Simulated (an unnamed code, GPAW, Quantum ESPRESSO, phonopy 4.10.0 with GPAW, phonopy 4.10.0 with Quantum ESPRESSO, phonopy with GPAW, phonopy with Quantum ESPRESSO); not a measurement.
## ZrS2 (P-3m1): converging finite-displacement phonons

Wanted: convergence of finite-displacement phonons of ZrS2 (P-3m1).

Main program and level: Quantum ESPRESSO 7.5; DFT LDA, scalar-relativistic, plane waves, JTH PAW pseudopotentials (first level).

Report form: the programs' logs are mostly left out.

### Step 1. Set-up

The structure is trigonal, space group P-3m1 (No. 164). Conventional cell: a = 3.691 Å, b = 3.691 Å, c = 6.041 Å, α = 90.00°, β = 90.00°, γ = 120.00°. Nearest to Zr lie 6 S at 2.57 Å. Nearest to S lie 3 Zr at 2.57 Å. Farther neighbours and most contacts between anions are not listed.

### Step 2. A first look

A cheap run with smearing and empty bands tells whether the crystal has a gap, which sets the smearing width and the k meshes later on.

This step: DFT LDA, scalar-relativistic, plane waves, PAW; PAW set soft_1 (unnamed code).

Contents of input.yaml:

```yaml
crystal:
  lattice:
    - [3.69138255, 0.0, 0.0]
    - [-1.84569127, 3.19683106, 0.0]
    - [0.0, 0.0, 6.04107701]
  atoms:
    - { symbol: Zr, position: [0.0, 0.0, 0.0] }
    - { symbol: S, position: [0.66666667, 0.33333333, 0.76209003] }
    - { symbol: S, position: [0.33333333, 0.66666667, 0.23790997] }
kpoints:
  mp_grid: { grid: [6, 6, 4] }
hamiltonian:
  xc: lda
  pseudopotentials: { kind: paw, paw: { folder: soft_1 }, xc_functional: pbe }
scf:
  occupations: { method: gaussian, width: 0.1 }
output:
  forces: true
  stress: true
  eigenvalues: true
```

Run with:

```
> dft run input.yaml --threads 4 --pin off --max-ram 9216MiB --backend cpu --events-out ev --progress --plain --runs-dir out
```

The job ended after 1.3 s (4 threads of Arm Neoverse V1, shared host; peak memory 0.32 GiB).

Numbers from this step:

```yaml
pressure: -4.475 GPa
gap_on_the_k_mesh: 0.9498 eV
volume_per_atom: 23.76 Å³
```

A gap of 0.95 eV opens on this mesh, so the crystal is taken as an insulator; the start stands at -4.5 GPa.

### Step 3. The level's own cell, Quantum ESPRESSO LDA

A level has its own equilibrium cell, which is sought here; levels that aren't relaxed below take the first one's cell. Plane waves with JTH PAW potentials: the basis doesn't move with the atoms and converges with the cutoff.

This step: DFT LDA, scalar-relativistic, plane waves, JTH PAW pseudopotentials (Quantum ESPRESSO 7.5).

Contents of relax.py:

```python
import os
import numpy as np
from ase.io import read, write
from ase.calculators.espresso import Espresso, EspressoProfile
from ase.constraints import FixSymmetry
from ase.optimize import BFGS
from ase.filters import FrechetCellFilter

def calculator(label):
    return Espresso(profile=EspressoProfile(command='mpirun -n 4 pw.x -nk 4', pseudo_dir=os.path.abspath('pseudo')), directory=label,
                    pseudopotentials={'Zr': 'Zr.upf', 'S': 'S.upf'}, kpts=(9, 9, 4),
                    input_data=dict(ecutwfc=54.0, ecutrho=270.0, occupations='smearing', smearing='gaussian', degauss=0.002, conv_thr=1e-10,
                                    mixing_beta=0.7, electron_maxstep=200, tprnfor=True, tstress=True))

atoms = read('POSCAR')
atoms.set_constraint(FixSymmetry(atoms, symprec=1e-3))
atoms.calc = calculator('relax')
opt = BFGS(FrechetCellFilter(atoms), trajectory='relax.traj')
if not opt.run(fmax=0.002, steps=80):
    raise RuntimeError('relaxation not converged')
print('cell', atoms.cell.cellpar().round(4), 'volume per atom', round(atoms.get_volume() / len(atoms), 4))
```

Contents of POSCAR:

```
Zr S 
 1.0000000000000000
     3.6913825500000002    0.0000000000000000    0.0000000000000000
    -1.8456912700000001    3.1968310600000001    0.0000000000000000
     0.0000000000000000    0.0000000000000000    6.0410770100000004
 Zr  S  
   1   2
Direct
  0.0000000000000000  0.0000000000000000  0.0000000000000000
  0.6666666700000000  0.3333333300000000  0.7620900300000001
  0.3333333300000000  0.6666666700000000  0.2379099700000000
```

Run with:

```
> python relax.py
```

Relaxation path:

| step | energy less that of the first step (eV) | largest force (eV/Å) | volume (Å³) |
| --- | --- | --- | --- |
| 1 | 0.0000 | 0.3027 | 71.29 |
| 2 | -0.0201 | 0.1526 | 70.60 |
| 3 | -0.0463 | 0.2902 | 68.51 |
| 4 | -0.0488 | 0.2711 | 68.37 |
| 5 | -0.0642 | 0.0200 | 66.51 |
| 6 | -0.0647 | 0.0299 | 66.52 |
| 7 | -0.0731 | 0.1153 | 65.96 |
| 8 | -0.0807 | 0.1415 | 64.52 |
| 9 | -0.0837 | 0.0824 | 63.53 |
| 10 | -0.0850 | 0.0099 | 63.26 |
| 11 | -0.0850 | 0.0004 | 63.27 |

| conventional cell, symmetrised | before | after | change |
| --- | --- | --- | --- |
| a (Å) | 3.691 | 3.595 | -2.6 % |
| b (Å) | 3.691 | 3.595 | -2.6 % |
| c (Å) | 6.041 | 5.652 | -6.4 % |
| volume (Å³/atom) | 23.76 | 21.09 | -11.2 % |

The atoms that moved most (Å, as changes of fractional coordinates times the final cell):

| atom | dx | dy | dz | length |
| --- | --- | --- | --- | --- |
| S3 | 0.000 | 0.000 | 0.106 | 0.106 |
| S2 | 0.000 | 0.000 | -0.106 | 0.106 |

The relaxed structure:

```
Zr S
1.0
     3.59534    0.00000    0.00000
    -1.79767    3.11365    0.00000
     0.00000    0.00000    5.65175
Zr S
1 2
Direct
  0.00000 0.00000 0.00000
  0.66667 0.33333 0.74325
  0.33333 0.66667 0.25675
```

Worked out from the results:

```
volume per atom : 21.09 Å³
```

The cutoff is raised for this step, since the stress converges more slowly than the forces and a low one would shrink the cell.

### Step 4. Displaced cells, Quantum ESPRESSO LDA (own cell)

At the zone centre all cells move alike, so single atoms of the unit cell are moved, by 0.02 Å along the few directions that symmetry leaves unlike. A plane-wave run of another program serves as the yardstick of the series.

Contents of forces.py:

```python
import os
import numpy as np
from ase.io import read, write
from ase.calculators.espresso import Espresso, EspressoProfile
from glob import glob

def calculator(label):
    return Espresso(profile=EspressoProfile(command='mpirun -n 4 pw.x -nk 4', pseudo_dir=os.path.abspath('pseudo')), directory=label,
                    pseudopotentials={'Zr': 'Zr.upf', 'S': 'S.upf'}, kpts=(9, 9, 4),
                    input_data=dict(ecutwfc=40.0, ecutrho=200.0, occupations='smearing', smearing='gaussian', degauss=0.002, conv_thr=1e-10,
                                    mixing_beta=0.7, electron_maxstep=200, tprnfor=True, tstress=False))

forces = []
for name in sorted(glob('POSCAR-*')):
    atoms = read(name, format='vasp')
    atoms.calc = calculator(name.replace('POSCAR', 'disp'))
    forces.append(atoms.get_forces())
    print(name, 'energy', round(atoms.get_potential_energy(), 6), 'eV  largest force', round(float(abs(forces[-1]).max()), 5), 'eV/A', flush=True)
np.save('forces.npy', np.array(forces))
```

Contents of POSCAR:

```
Zr S 
 1.0000000000000000
     3.5953352971577357    0.0000000000000000    0.0000000000000000
    -1.7976676235788676    3.1136517168952293    0.0000000000000000
     0.0000000000000000    0.0000000000000000    5.6517476999999987
 Zr  S  
   1   2
Direct
  0.0000000000000000  0.0000000000000000  0.0000000000000000
  0.6666666666666667  0.3333333333333333  0.7432485000000000
  0.3333333333333334  0.6666666666666666  0.2567515000000000
```

Contents of displace.py:

```python
import phonopy
from phonopy.interface.calculator import read_crystal_structure, write_supercells_with_displacements

cell, info = read_crystal_structure('POSCAR', interface_mode='vasp')
ph = phonopy.Phonopy(cell, supercell_matrix=[1, 1, 1], primitive_matrix='P')
ph.generate_displacements(distance=0.02)
write_supercells_with_displacements('vasp', ph.supercell, ph.supercells_with_displacements)
ph.save('phonopy_disp.yaml')
print(len(ph.supercells_with_displacements), 'displaced supercells of', len(ph.supercell), 'atoms')
```

Run with:

```
> python displace.py
> python forces.py
```

The largest force components lie between 0.16 and 0.25 eV/Å. The forces are taken at 40 Ry, well under the cutoff of the relaxation, so they carry a larger basis error.

### Step 5. Force constants by phonopy, Quantum ESPRESSO LDA (own cell)

Forces over shifts give the constants, symmetry fills in the rest, and the drift of the forces is removed so that the acoustic modes vanish at Γ.

Contents of phonons.py:

```python
import numpy as np
import phonopy

ph = phonopy.load('phonopy_disp.yaml', produce_fc=False, is_nac=False)
f = np.load('forces.npy')
ph.forces = f - f.mean(axis=1, keepdims=True)
ph.produce_force_constants()
ph.symmetrize_force_constants()
ph.run_qpoints([[0, 0, 0]])
print('THz', np.round(ph.qpoints.frequencies[0], 3))
ph.set_irreps([0, 0, 0], degeneracy_tolerance=0.05)
ph.show_irreps()
```

Run with:

```
> python phonons.py
```

Worked out from the results:

```
highest optical zone-centre mode (no LO-TO term) : 326.6 cm⁻¹
lowest optical zone-centre mode                  : 165.0 cm⁻¹
```

No LO-TO term; unit eigenvectors of the mass-weighted matrix. The modes at Γ (shares of kinetic energy by element, %):

| mode | frequency (cm⁻¹) | Zr % | S % |
| --- | --- | --- | --- |
| 1 | 0.0 | 59 | 41 |
| 2 | 0.0 | 59 | 41 |
| 3 | 0.0 | 59 | 41 |
| 4 | 165.0 | 41 | 59 |
| 5 | 165.0 | 41 | 59 |
| 6 | 255.5 | 0 | 100 |
| 7 | 255.5 | 0 | 100 |
| 8 | 321.4 | 0 | 100 |
| 9 | 326.6 | 41 | 59 |

Displacements in mode 4 (165.0 cm⁻¹), the largest set to 1:
```
Zr1  0.70  0.00  0.00
S2  -1.00  0.00  0.00
S3  -1.00  0.00  0.00
```

Displacements in mode 9 (326.6 cm⁻¹), the largest set to 1:
```
Zr1  0.00  0.00  0.70
S2   0.00  0.00 -1.00
S3   0.00  0.00 -1.00
```

The lowest optical mode at Γ lies at 165 cm⁻¹.

### Step 6. Displaced cells, basis dzp

Each added shell lets the density follow the moving atom better, at a higher cost. Atomic orbitals (dzp) on a grid make a smaller and less complete basis than plane waves.

This step: DFT LDA, scalar-relativistic, numerical atomic orbitals (dzp), GPAW PAW setups (GPAW 26.7.0).

Contents of forces.py:

```python
import os
import numpy as np
from ase.io import read, write
from gpaw import GPAW, FermiDirac
from glob import glob
from ase.parallel import parprint, world

def calculator(label):
    return GPAW(mode='lcao', basis='dzp', h=0.14, xc='LDA', kpts={'size': (9, 9, 4), 'gamma': True},
                occupations=FermiDirac(0.01), convergence={'density': 1e-7}, maxiter=200, txt=label + '.txt')

forces = []
for name in sorted(glob('POSCAR-*')):
    atoms = read(name, format='vasp')
    atoms.calc = calculator(name.replace('POSCAR', 'disp'))
    forces.append(atoms.get_forces())
    parprint(name, 'energy', round(atoms.get_potential_energy(), 6), 'eV  largest force', round(float(abs(forces[-1]).max()), 5), 'eV/A', flush=True)
if world.rank == 0:
    np.save('forces.npy', np.array(forces))
```

POSCAR is that of step 4.

displace.py is that of step 4.

Run with:

```
> python displace.py
> mpirun -n 4 gpaw python forces.py
```

The run was cut off at its time limit.

The time allotted to this level ran out, so this level gives no phonons.

### Step 7. Displaced cells, basis sz(dzp)

Atomic orbitals (sz(dzp)) on a grid make a smaller and less complete basis than plane waves.

This step: DFT LDA, scalar-relativistic, numerical atomic orbitals (sz(dzp)), GPAW PAW setups (GPAW 26.7.0).

forces.py, as its differences from that of step 6:

```diff
@@ -8,3 +8,3 @@
 def calculator(label):
-    return GPAW(mode='lcao', basis='dzp', h=0.14, xc='LDA', kpts={'size': (9, 9, 4), 'gamma': True},
+    return GPAW(mode='lcao', basis='sz(dzp)', h=0.14, xc='LDA', kpts={'size': (9, 9, 4), 'gamma': True},
                 occupations=FermiDirac(0.01), convergence={'density': 1e-7}, maxiter=200, txt=label + '.txt')
```

POSCAR is that of step 6.

displace.py is that of step 6.

The largest force components lie between 0.63 and 0.81 eV/Å.

### Step 8. Force constants by phonopy, basis sz(dzp)

phonons.py is that of step 5.

Run with:

```
> python phonons.py
```

The highest optical mode goes from 327 cm⁻¹ in the first run to 337 cm⁻¹ in the same cell.

### Step 9. The two compared: Quantum ESPRESSO LDA JTH PAW 40 (own cell) and GPAW LDA sz(dzp)

Modes are matched by rank at each shared wavevector, so modes of unlike symmetry can be paired where their order differs.

Numbers from this step:

```
root-mean-square difference : 17.1 cm⁻¹
largest difference          : 23.47 cm⁻¹
```

Mode numbers are those of the first run; the acoustic modes at Γ are left out. Frequencies side by side, by row:

| q (reciprocal lattice) | mode | Quantum ESPRESSO LDA JTH PAW 40 (own cell) (cm⁻¹) | GPAW LDA sz(dzp) (cm⁻¹) |
| --- | --- | --- | --- |
| 0 0 0 | 4 | 165 | 188.5 |
| 0 0 0 | 5 | 165 | 188.5 |
| 0 0 0 | 6 | 255.5 | 242 |
| 0 0 0 | 7 | 255.5 | 242 |
| 0 0 0 | 8 | 321.4 | 308.1 |
| 0 0 0 | 9 | 326.6 | 337.3 |

The largest difference on the solved modes is 23.5 cm⁻¹, 7.2 % of the first level's highest frequency, between 165 and 188 cm⁻¹ as paired by rank.

### Step 10. Displaced cells, basis szp(dzp)

Atomic orbitals (szp(dzp)) on a grid make a smaller and less complete basis than plane waves.

This step: DFT LDA, scalar-relativistic, numerical atomic orbitals (szp(dzp)), GPAW PAW setups (GPAW 26.7.0).

forces.py, as its differences from that of step 7:

```diff
@@ -8,3 +8,3 @@
 def calculator(label):
-    return GPAW(mode='lcao', basis='sz(dzp)', h=0.14, xc='LDA', kpts={'size': (9, 9, 4), 'gamma': True},
+    return GPAW(mode='lcao', basis='szp(dzp)', h=0.14, xc='LDA', kpts={'size': (9, 9, 4), 'gamma': True},
                 occupations=FermiDirac(0.01), convergence={'density': 1e-7}, maxiter=200, txt=label + '.txt')
```

POSCAR is that of step 7.

displace.py is that of step 7.

Run with:

```
> python displace.py
> mpirun -n 4 gpaw python forces.py
```

The run was cut off at its time limit.

The time allotted to this level ran out, so this level gives no phonons.

### Step 11. Forces on displaced atoms, basis dz(dzp)

Atomic orbitals (dz(dzp)) on a grid make a smaller and less complete basis than plane waves.

This step: DFT LDA, scalar-relativistic, numerical atomic orbitals (dz(dzp)), GPAW PAW setups (GPAW 26.7.0).

forces.py, as its differences from that of step 10:

```diff
@@ -8,3 +8,3 @@
 def calculator(label):
-    return GPAW(mode='lcao', basis='szp(dzp)', h=0.14, xc='LDA', kpts={'size': (9, 9, 4), 'gamma': True},
+    return GPAW(mode='lcao', basis='dz(dzp)', h=0.14, xc='LDA', kpts={'size': (9, 9, 4), 'gamma': True},
                 occupations=FermiDirac(0.01), convergence={'density': 1e-7}, maxiter=200, txt=label + '.txt')
```

POSCAR is that of step 10.

displace.py is that of step 10.

The largest force components lie between 0.33 and 0.52 eV/Å.

### Step 12. Force constants by phonopy, basis dz(dzp)

phonons.py is that of step 8.

Run with:

```
> python phonons.py
```

The highest optical mode goes from 326.6 cm⁻¹ in the first run to 326.6 cm⁻¹ in the same cell.

### Step 13. Side by side: Quantum ESPRESSO LDA JTH PAW 40 (own cell) and GPAW LDA dz(dzp)

Modes are paired by rank here, not by symmetry.

Numbers from this step:

- root-mean-square difference: 15.81 cm⁻¹
- largest difference: 26.45 cm⁻¹

Mode numbers are those of the first run; the acoustic modes at Γ are left out. Frequencies side by side, by row:

| q (reciprocal lattice) | mode | Quantum ESPRESSO LDA JTH PAW 40 (own cell) (cm⁻¹) | GPAW LDA dz(dzp) (cm⁻¹) |
| --- | --- | --- | --- |
| 0 0 0 | 4 | 165 | 169.2 |
| 0 0 0 | 5 | 165 | 169.2 |
| 0 0 0 | 6 | 255.5 | 229 |
| 0 0 0 | 7 | 255.5 | 229 |
| 0 0 0 | 8 | 321.4 | 313.2 |
| 0 0 0 | 9 | 326.6 | 326.6 |

The largest difference on the solved modes is 26.4 cm⁻¹, 8.1 % of the first level's highest frequency, between 255 and 229 cm⁻¹ as paired by rank.

### Step 14. The ladder

Results are set side by side.

Optical modes at the zone centre, no LO-TO term. Levels:

| level | volume (Å³/atom) | highest (cm⁻¹) | median (cm⁻¹) | lowest optical (cm⁻¹) | imaginary modes |
| --- | --- | --- | --- | --- | --- |
| Quantum ESPRESSO LDA JTH PAW 40 (own cell) | 21.09 | 326.6 | 255.5 | 165 | 0 |
| GPAW LDA sz(dzp) | 21.09 | 337.3 | 242 | 188.5 | 0 |
| GPAW LDA dz(dzp) | 21.09 | 326.6 | 229 | 169.2 | 0 |

The highest mode spans 326.6 to 337.3 cm⁻¹ over the rows.

### Step 15. Outcome

| Quantity | Value |
| --- | --- |
| space group after relaxation | P-3m1 |
| highest and lowest optical mode, Quantum ESPRESSO LDA JTH PAW 40 (own cell) | 327 and 165 cm⁻¹ |
| highest and lowest optical mode, GPAW LDA sz(dzp) | 337 and 188 cm⁻¹ |
| highest and lowest optical mode, GPAW LDA dz(dzp) | 327 and 169 cm⁻¹ |
| highest optical zone-centre mode (no LO-TO term) (first level) | 326.6 cm⁻¹ |

In words: No other member holds the modes within 3 cm⁻¹ of GPAW LDA sz(dzp); the nearest moves one by 19.3 cm⁻¹, so the series doesn't show convergence. Against the plane-wave reference GPAW LDA sz(dzp) misses by 5.2 % of its highest frequency (root mean square), an offset that the series doesn't resolve (program, basis, potentials). With Quantum ESPRESSO LDA the optical modes of ZrS2 at the zone centre run from 165 to 327 cm⁻¹, so it is stable at Γ. Without the LO-TO term the highest polar mode is the transverse one. No row of the table has an imaginary mode at the zone centre; other wavevectors were not solved. All members share one cell. These are harmonic frequencies at zero temperature: anharmonic shifts and linewidths and thermal expansion are left out. The unnamed code's run uses PAW files made for PBE under another functional. The structure comes from a database and need not be the phase that is stable at ambient conditions.

[Host names and launcher messages were left out of these logs when they were recorded.]

[Logs are printed without paths, hosts, clocks, repeated set-up lines and the standing remarks that a program may print on its own settings, such as how far it seeks lower states.]

[Hosts, paths, dates, database ids (printed as entryN), source tags and the programs' standing remarks are cut or masked in the printed files.]
